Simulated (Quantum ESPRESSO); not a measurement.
# Carriers in BN

How do electrons and holes move in BN? Find the band edges, their curvature and the transport coefficients against doping.

Program: Quantum ESPRESSO 7.5. Level of theory: DFT LDA, scalar-relativistic, plane waves, GBRV ultrasoft pseudopotentials. Results are calculated unless marked as measured.

## (1) The starting structure

Symmetry: Fmm2, No. 42, orthorhombic system. The conventional cell has a = 2.503 Å, b = 6.991 Å, c = 4.332 Å, α = 90.00°, β = 90.00°, γ = 90.00°. Nearest to B lie 3 N at 1.44 Å. Nearest to N lie 3 B at 1.44 Å. Farther neighbours and most contacts between anions are not listed.

## (2) A first look on a coarse mesh

A cheap first run: it tells metal from semiconductor and sets the mesh and the occupations of what follows.

File probe.in:

```
&control
   calculation = 'scf'
   prefix = 'x'
   outdir = './tmp'
   pseudo_dir = './pseudo'
   tprnfor = .true.
   tstress = .true.
   verbosity = 'high'
/
&system
   ibrav = 0
   nat = 2
   ntyp = 2
   ecutwfc = 45.0
   ecutrho = 270.0
   occupations = 'smearing'
   smearing = 'gaussian'
   degauss = 0.01
/
&electrons
   conv_thr = 1.0d-07
   mixing_beta = 0.7
   electron_maxstep = 100
/
ATOMIC_SPECIES
 B      10.8100  B.upf
 N      14.0070  N.upf
CELL_PARAMETERS angstrom
     0.000000000    3.495316000    2.166091000
     1.251632000    0.000000000    2.166091000
     1.251632000    3.495316000    0.000000000
ATOMIC_POSITIONS crystal
 B      0.000049000   0.000049000   0.999951000
 N      0.666651000   0.666651000   0.333349000
K_POINTS automatic
 8 8 8 0 0 0
```

Started as:

```bash
$ OMP_NUM_THREADS=1 mpirun -n 4 pw.x -nk 4 -in probe.in > probe.out
```

The log of the run:

```text
Program PWSCF v.7.5

     This program is part of the open-source Quantum ESPRESSO suite
     for quantum simulation of materials; please cite
         "P. Giannozzi et al., J. Phys.:Condens. Matter 21 395502 (2009);
         "P. Giannozzi et al., J. Phys.:Condens. Matter 29 465901 (2017);
         "P. Giannozzi et al., J. Chem. Phys. 152 154105 (2020);
     in publications or presentations arising from this work. More details at

     Message from routine setup:
     using ibrav=0 with symmetry is DISCOURAGED, use correct ibrav instead

     G-vector sticks info
     --------------------
     sticks:   dense  smooth     PW     G-vecs:    dense   smooth      PW
     Sum         711     463    171                 9671     5183    1137

     Using Slab Decomposition

     bravais-lattice index     =            0
     lattice parameter (alat)  =       7.7707  a.u.
     unit-cell volume          =     127.8988 (a.u.)^3
     number of atoms/cell      =            2
     number of atomic types    =            2
     number of electrons       =         8.00
     number of Kohn-Sham states=            8
     kinetic-energy cutoff     =      45.0000  Ry
     charge density cutoff     =     270.0000  Ry
     scf convergence threshold =      1.0E-07
     mixing beta               =       0.7000
     number of iterations used =            8  plain     mixing
     Exchange-correlation= SLA  PZ   NOGX NOGC
                           (   1   1   0   0   0   0   0)

     celldm(1)=   7.770701  celldm(2)=   0.000000  celldm(3)=   0.000000
     celldm(4)=   0.000000  celldm(5)=   0.000000  celldm(6)=   0.000000

     crystal axes: (cart. coord. in units of alat)
               a(1) = (   0.000000   0.850012   0.526763 )
               a(2) = (   0.304379   0.000000   0.526763 )
               a(3) = (   0.304379   0.850012   0.000000 )

     reciprocal axes: (cart. coord. in units 2 pi/alat)
               b(1) = ( -1.642686  0.588227  0.949193 )
               b(2) = (  1.642686 -0.588227  0.949193 )
               b(3) = (  1.642686  0.588227 -0.949193 )

     PseudoPot. # 1 for B  read from file:
     ./pseudo/B.upf
     Pseudo is Ultrasoft + core correction, Zval =  3.0
     Using radial grid of  781 points,  4 beta functions with:
                l(1) =   0
                l(2) =   0
                l(3) =   1
                l(4) =   1
     Q(r) pseudized with  8 coefficients,  rinner =    1.100   1.100   1.100

     PseudoPot. # 2 for N  read from file:
     ./pseudo/N.upf
     Pseudo is Ultrasoft + core correction, Zval =  5.0
     Using radial grid of  729 points,  4 beta functions with:
                l(1) =   0
                l(2) =   0
                l(3) =   1
                l(4) =   1
     Q(r) pseudized with  8 coefficients,  rinner =    0.900   0.900   0.900

     atomic species   valence    mass     pseudopotential
     B                 3.00    10.81000     B ( 1.00)
     N                 5.00    14.00700     N ( 1.00)

      4 Sym. Ops. (no inversion) found

                                    s                        frac. trans.

      isym =  1     identity

 cryst.   s( 1) = (     1          0          0      )
                  (     0          1          0      )
                  (     0          0          1      )

 cart.    s( 1) = (  1.0000000  0.0000000  0.0000000 )
                  (  0.0000000  1.0000000  0.0000000 )
                  (  0.0000000  0.0000000  1.0000000 )

      isym =  2     180 deg rotation - cart. axis [0,0,1]

 cryst.   s( 2) = (     0          1         -1      )
                  (     1          0         -1      )
                  (     0          0         -1      )

 cart.    s( 2) = ( -1.0000000 -0.0000000  0.0000000 )
                  ( -0.0000000 -1.0000000  0.0000000 )
                  ( -0.0000000 -0.0000000  1.0000000 )

      isym =  3     inv. 180 deg rotation - cart. axis [0,1,0]

 cryst.   s( 3) = (     0          1         -1      )
                  (     0          1          0      )
                  (    -1          1          0      )

 cart.    s( 3) = (  1.0000000 -0.0000000  0.0000000 )
                  (  0.0000000 -1.0000000  0.0000000 )
                  (  0.0000000 -0.0000000  1.0000000 )

      isym =  4     inv. 180 deg rotation - cart. axis [1,0,0]

 cryst.   s( 4) = (     1          0          0      )
                  (     1          0         -1      )
                  (     1         -1          0      )

 cart.    s( 4) = ( -1.0000000  0.0000000  0.0000000 )
                  ( -0.0000000  1.0000000  0.0000000 )
                  ( -0.0000000  0.0000000  1.0000000 )

   Cartesian axes

     site n.     atom                  positions (alat units)
         1        B      tau(   1) = (   0.3043795   0.8500121   0.0000516  )
         2        N      tau(   2) = (   0.3043795   0.8500121   0.7023343  )

   Crystallographic axes

     site n.     atom                  positions (cryst. coord.)
         1        B      tau(   1) = (  0.0000490  0.0000490  0.9999510  )
         2        N      tau(   2) = (  0.6666510  0.6666510  0.3333490  )

     number of k points=    95  Gaussian smearing, width (Ry)=  0.0100
                       cart. coord. in units 2pi/alat
        k(    1) = (   0.0000000   0.0000000   0.0000000), wk =   0.0039062
        k(    2) = (   0.2053358   0.0735284  -0.1186492), wk =   0.0312500
        k(    3) = (   0.4106716   0.1470567  -0.2372983), wk =   0.0312500
        k(    4) = (   0.6160074   0.2205851  -0.3559475), wk =   0.0312500
        k(    5) = (  -0.8213432  -0.2941135   0.4745966), wk =   0.0156250
        k(    6) = (   0.4106716   0.0000000   0.0000000), wk =   0.0078125
        k(    7) = (   0.6160074   0.0735284  -0.1186492), wk =   0.0312500
        k(    8) = (   0.8213432   0.1470567  -0.2372983), wk =   0.0312500
        k(    9) = (  -0.6160074  -0.3676418   0.5932458), wk =   0.0312500
        k(   10) = (  -0.4106716  -0.2941135   0.4745966), wk =   0.0312500
        k(   11) = (  -0.2053358  -0.2205851   0.3559475), wk =   0.0312500
        k(   12) = (   0.0000000  -0.1470567   0.2372983), wk =   0.0156250
        k(   13) = (   0.8213432   0.0000000   0.0000000), wk =   0.0078125
        k(   14) = (   1.0266790   0.0735284  -0.1186492), wk =   0.0312500
        k(   15) = (  -0.4106716  -0.4411702   0.7118949), wk =   0.0312500
        k(   16) = (  -0.2053358  -0.3676418   0.5932458), wk =   0.0312500
[...]
cryst. coord.
[...]
k = 0.4107 0.2941-0.0000 (   655 PWs)   bands (ev):

[...]
k =-0.4107 0.0000 0.4746 (   652 PWs)   bands (ev):

[...]
k = 0.0000 0.0000 0.4746 (   655 PWs)   bands (ev):

[...]
k = 0.0000-0.1471 0.7119 (   656 PWs)   bands (ev):

[...]
k =-1.6427 0.2941 0.0000 (   648 PWs)   bands (ev):

[...]
k =-0.4107 0.5882-0.4746 (   660 PWs)   bands (ev):

[...]
k =-0.2053 0.5147-0.3559 (   642 PWs)   bands (ev):

[...]
k =-1.6427 0.0000 0.4746 (   636 PWs)   bands (ev):

[...]
k =-0.0000 0.4412-0.2373 (   636 PWs)   bands (ev):

[...]
k =-0.0000 0.4412-0.0000 (   632 PWs)   bands (ev):

[...]
k =-1.4374-0.0735 0.8305 (   634 PWs)   bands (ev):

[...]
k =-1.2320-0.0000 0.7119 (   643 PWs)   bands (ev):

[...]
k =-1.2320-0.1471 0.9492 (   643 PWs)   bands (ev):

[...]
k =-1.0267-0.0735 0.8305 (   654 PWs)   bands (ev):

[...]
k =-0.8213 0.0000 0.7119 (   650 PWs)   bands (ev):

[...]
k =-0.8213-0.1471 0.9492 (   658 PWs)   bands (ev):

[...]
k =-0.6160-0.0735 0.8305 (   658 PWs)   bands (ev):

[...]
k =-0.4107 0.0000 0.7119 (   660 PWs)   bands (ev):

[...]
k =-0.0000 0.0000 0.7119 (   652 PWs)   bands (ev):

[...]
k =-0.4107-0.1471 0.9492 (   660 PWs)   bands (ev):

[...]
k =-0.2053-0.0735 0.8305 (   660 PWs)   bands (ev):

[...]
occupation numbers
[...]
k =-1.6427 0.4412 0.0000 (   666 PWs)   bands (ev):

[...]
occupation numbers
[...]
k =-1.6427 0.0000 0.7119 (   636 PWs)   bands (ev):

[...]
occupation numbers
[...]
k = 0.0000-0.5882 0.0000 (   630 PWs)   bands (ev):

[...]
occupation numbers
[...]
k = 0.4107-0.5882 0.0000 (   634 PWs)   bands (ev):

   -12.5369  -0.9407  -0.1769   0.9872  12.7936  15.5794  16.8222  18.1690

     occupation numbers
     1.0000   1.0000   1.0000   1.0000   0.0000   0.0000   0.0000   0.0000

          k = 0.8213-0.5882 0.0000 (   670 PWs)   bands (ev):

   -10.4726  -3.6379  -1.9518   2.3248   9.8072  17.0083  17.7746  18.3215

     occupation numbers
     1.0000   1.0000   1.0000   1.0000   0.0000   0.0000   0.0000   0.0000

          k = 1.2320-0.5882-0.0000 (   652 PWs)   bands (ev):

    -9.9445  -4.3407  -2.5527   4.0724   9.1254  15.9212  17.0701  17.8056

     occupation numbers
     1.0000   1.0000   1.0000   1.0000   0.0000   0.0000   0.0000   0.0000

          k = 0.0000 0.0000-0.9492 (   668 PWs)   bands (ev):

   -10.4373  -5.0069  -0.1874   3.5221   9.6995  13.3773  15.8458  17.4548

     occupation numbers
     1.0000   1.0000   1.0000   1.0000   0.0000   0.0000   0.0000   0.0000

     the Fermi energy is     6.7567 ev

!    total energy              =     -26.73335864 Ry
     estimated scf accuracy    <       0.00000005 Ry
     smearing contrib. (-TS)   =      -0.00000000 Ry
     internal energy E=F+TS    =     -26.73335864 Ry

     The total energy is F=E-TS. E is the sum of the following terms:
     one-electron contribution =     -10.10453160 Ry
     hartree contribution      =       8.98824851 Ry
     xc contribution           =      -8.39753687 Ry
     ewald contribution        =     -17.21953869 Ry

     convergence has been achieved in   6 iterations

     Forces acting on atoms (cartesian axes, Ry/au):

     atom    1 type  1   force =    -0.00000000   -0.00000000    0.00041996
     atom    2 type  2   force =     0.00000000    0.00000000   -0.00041996
     The non-local contrib.  to forces
     atom    1 type  1   force =     0.00000000   -0.00000000    0.00077538
     atom    2 type  2   force =     0.00000000   -0.00000000    0.00030186
     The ionic contribution  to forces
     atom    1 type  1   force =    -0.00000000   -0.00000000    0.00203756
     atom    2 type  2   force =     0.00000000    0.00000000   -0.00203756
     The local contribution  to forces
     atom    1 type  1   force =    -0.00000000    0.00000000   -0.00230453
     atom    2 type  2   force =     0.00000000    0.00000000    0.00131754
     The core correction contribution to forces
     atom    1 type  1   force =     0.00000055    0.00000008   -0.00008667
     atom    2 type  2   force =     0.00000000   -0.00000000    0.00000859
     The Hubbard contrib.    to forces
     atom    1 type  1   force =     0.00000000    0.00000000    0.00000000
     atom    2 type  2   force =     0.00000000    0.00000000    0.00000000
     The SCF correction term to forces
     atom    1 type  1   force =     0.00000000   -0.00000000    0.00000005
     atom    2 type  2   force =    -0.00000000   -0.00000000   -0.00000856

     Total force =     0.000594     Total SCF correction =     0.000009

     Computing stress (Cartesian axis) and pressure

          total   stress  (Ry/bohr**3)                   (kbar)     P=      -34.37
  -0.00031092  -0.00000000  -0.00000000          -45.74       -0.00       -0.00
  -0.00000000  -0.00008211  -0.00000000           -0.00      -12.08       -0.00
   0.00000000  -0.00000000  -0.00030781            0.00       -0.00      -45.28

     kinetic stress (kbar)  11029.89      0.00     -0.00
                                0.00  12200.77     -0.00
                               -0.00     -0.00  11031.15

     local   stress (kbar) -21921.03     -0.00     -0.00
                               -0.00  20087.97     -0.00
                               -0.00     -0.00 -21891.86

     nonloc. stress (kbar)   2436.24     -0.00      0.00
                               -0.00   2378.62      0.00
                                0.00      0.00   2435.98

     hartree stress (kbar)   7973.67      0.00     -0.00
                                0.00  -5595.81      0.00
                               -0.00      0.00   7960.13

     exc-cor stress (kbar)  -1515.70      0.00      0.00
                                0.00  -1515.70      0.00
                                0.00      0.00  -1515.70

     corecor stress (kbar)  -1305.48      0.00     -0.00
                                0.00  -1265.38     -0.00
                               -0.00     -0.00  -1305.50

     ewald   stress (kbar)   3256.68      0.00      0.00
                                0.00 -26302.55      0.00
                                0.00      0.00   3240.51

     hubbard stress (kbar)      0.00      0.00      0.00
                                0.00      0.00      0.00
                                0.00      0.00      0.00

     DFT-D   stress (kbar)      0.00      0.00      0.00
[...]
XDM     stress (kbar)      0.00      0.00      0.00
[...]
dft-nl  stress (kbar)      0.00      0.00      0.00
                                0.00      0.00      0.00
                                0.00      0.00      0.00

     TS-vdW  stress (kbar)      0.00      0.00      0.00
                                0.00      0.00      0.00
                                0.00      0.00      0.00

     MDB     stress (kbar)      0.00      0.00      0.00
                                0.00      0.00      0.00
                                0.00      0.00      0.00

     3D-RISM stress (kbar)      0.00      0.00      0.00
                                0.00      0.00      0.00
                                0.00      0.00      0.00

     Writing all to output data dir ./tmp/x.save/ :
     XML data file, charge density, pseudopotentials, collected wavefunctions

   JOB DONE.
```

Elapsed: 3 s, on 4 MPI ranks of Intel Xeon Platinum 8488C (Sapphire Rapids), shared host; peak memory 0.08 GiB; 11 s of CPU time.

A gap read on the k-mesh alone can miss the band edges.

This step gave:

* free energy: -363.7259 eV
* energy per atom: -181.8629 eV
* volume per atom: 9.476 Å³
* pressure: -3.437 GPa
* gap on the ground-state mesh: 3.617 eV

The cell starts stretched (-3.4 GPa), and the mesh shows a gap of 3.62 eV.

(Continued in part 2 of 5.)

[Launcher and loader lines and one remark on files are left out of these logs.]

[Logs are printed without paths, hosts, clocks, repeated set-up lines and the standing remarks that a program may print on its own settings, such as how far it seeks lower states.]

[Hosts, paths, dates, database ids (printed as entryN), source tags and the programs' standing remarks are cut or masked in the printed files.]
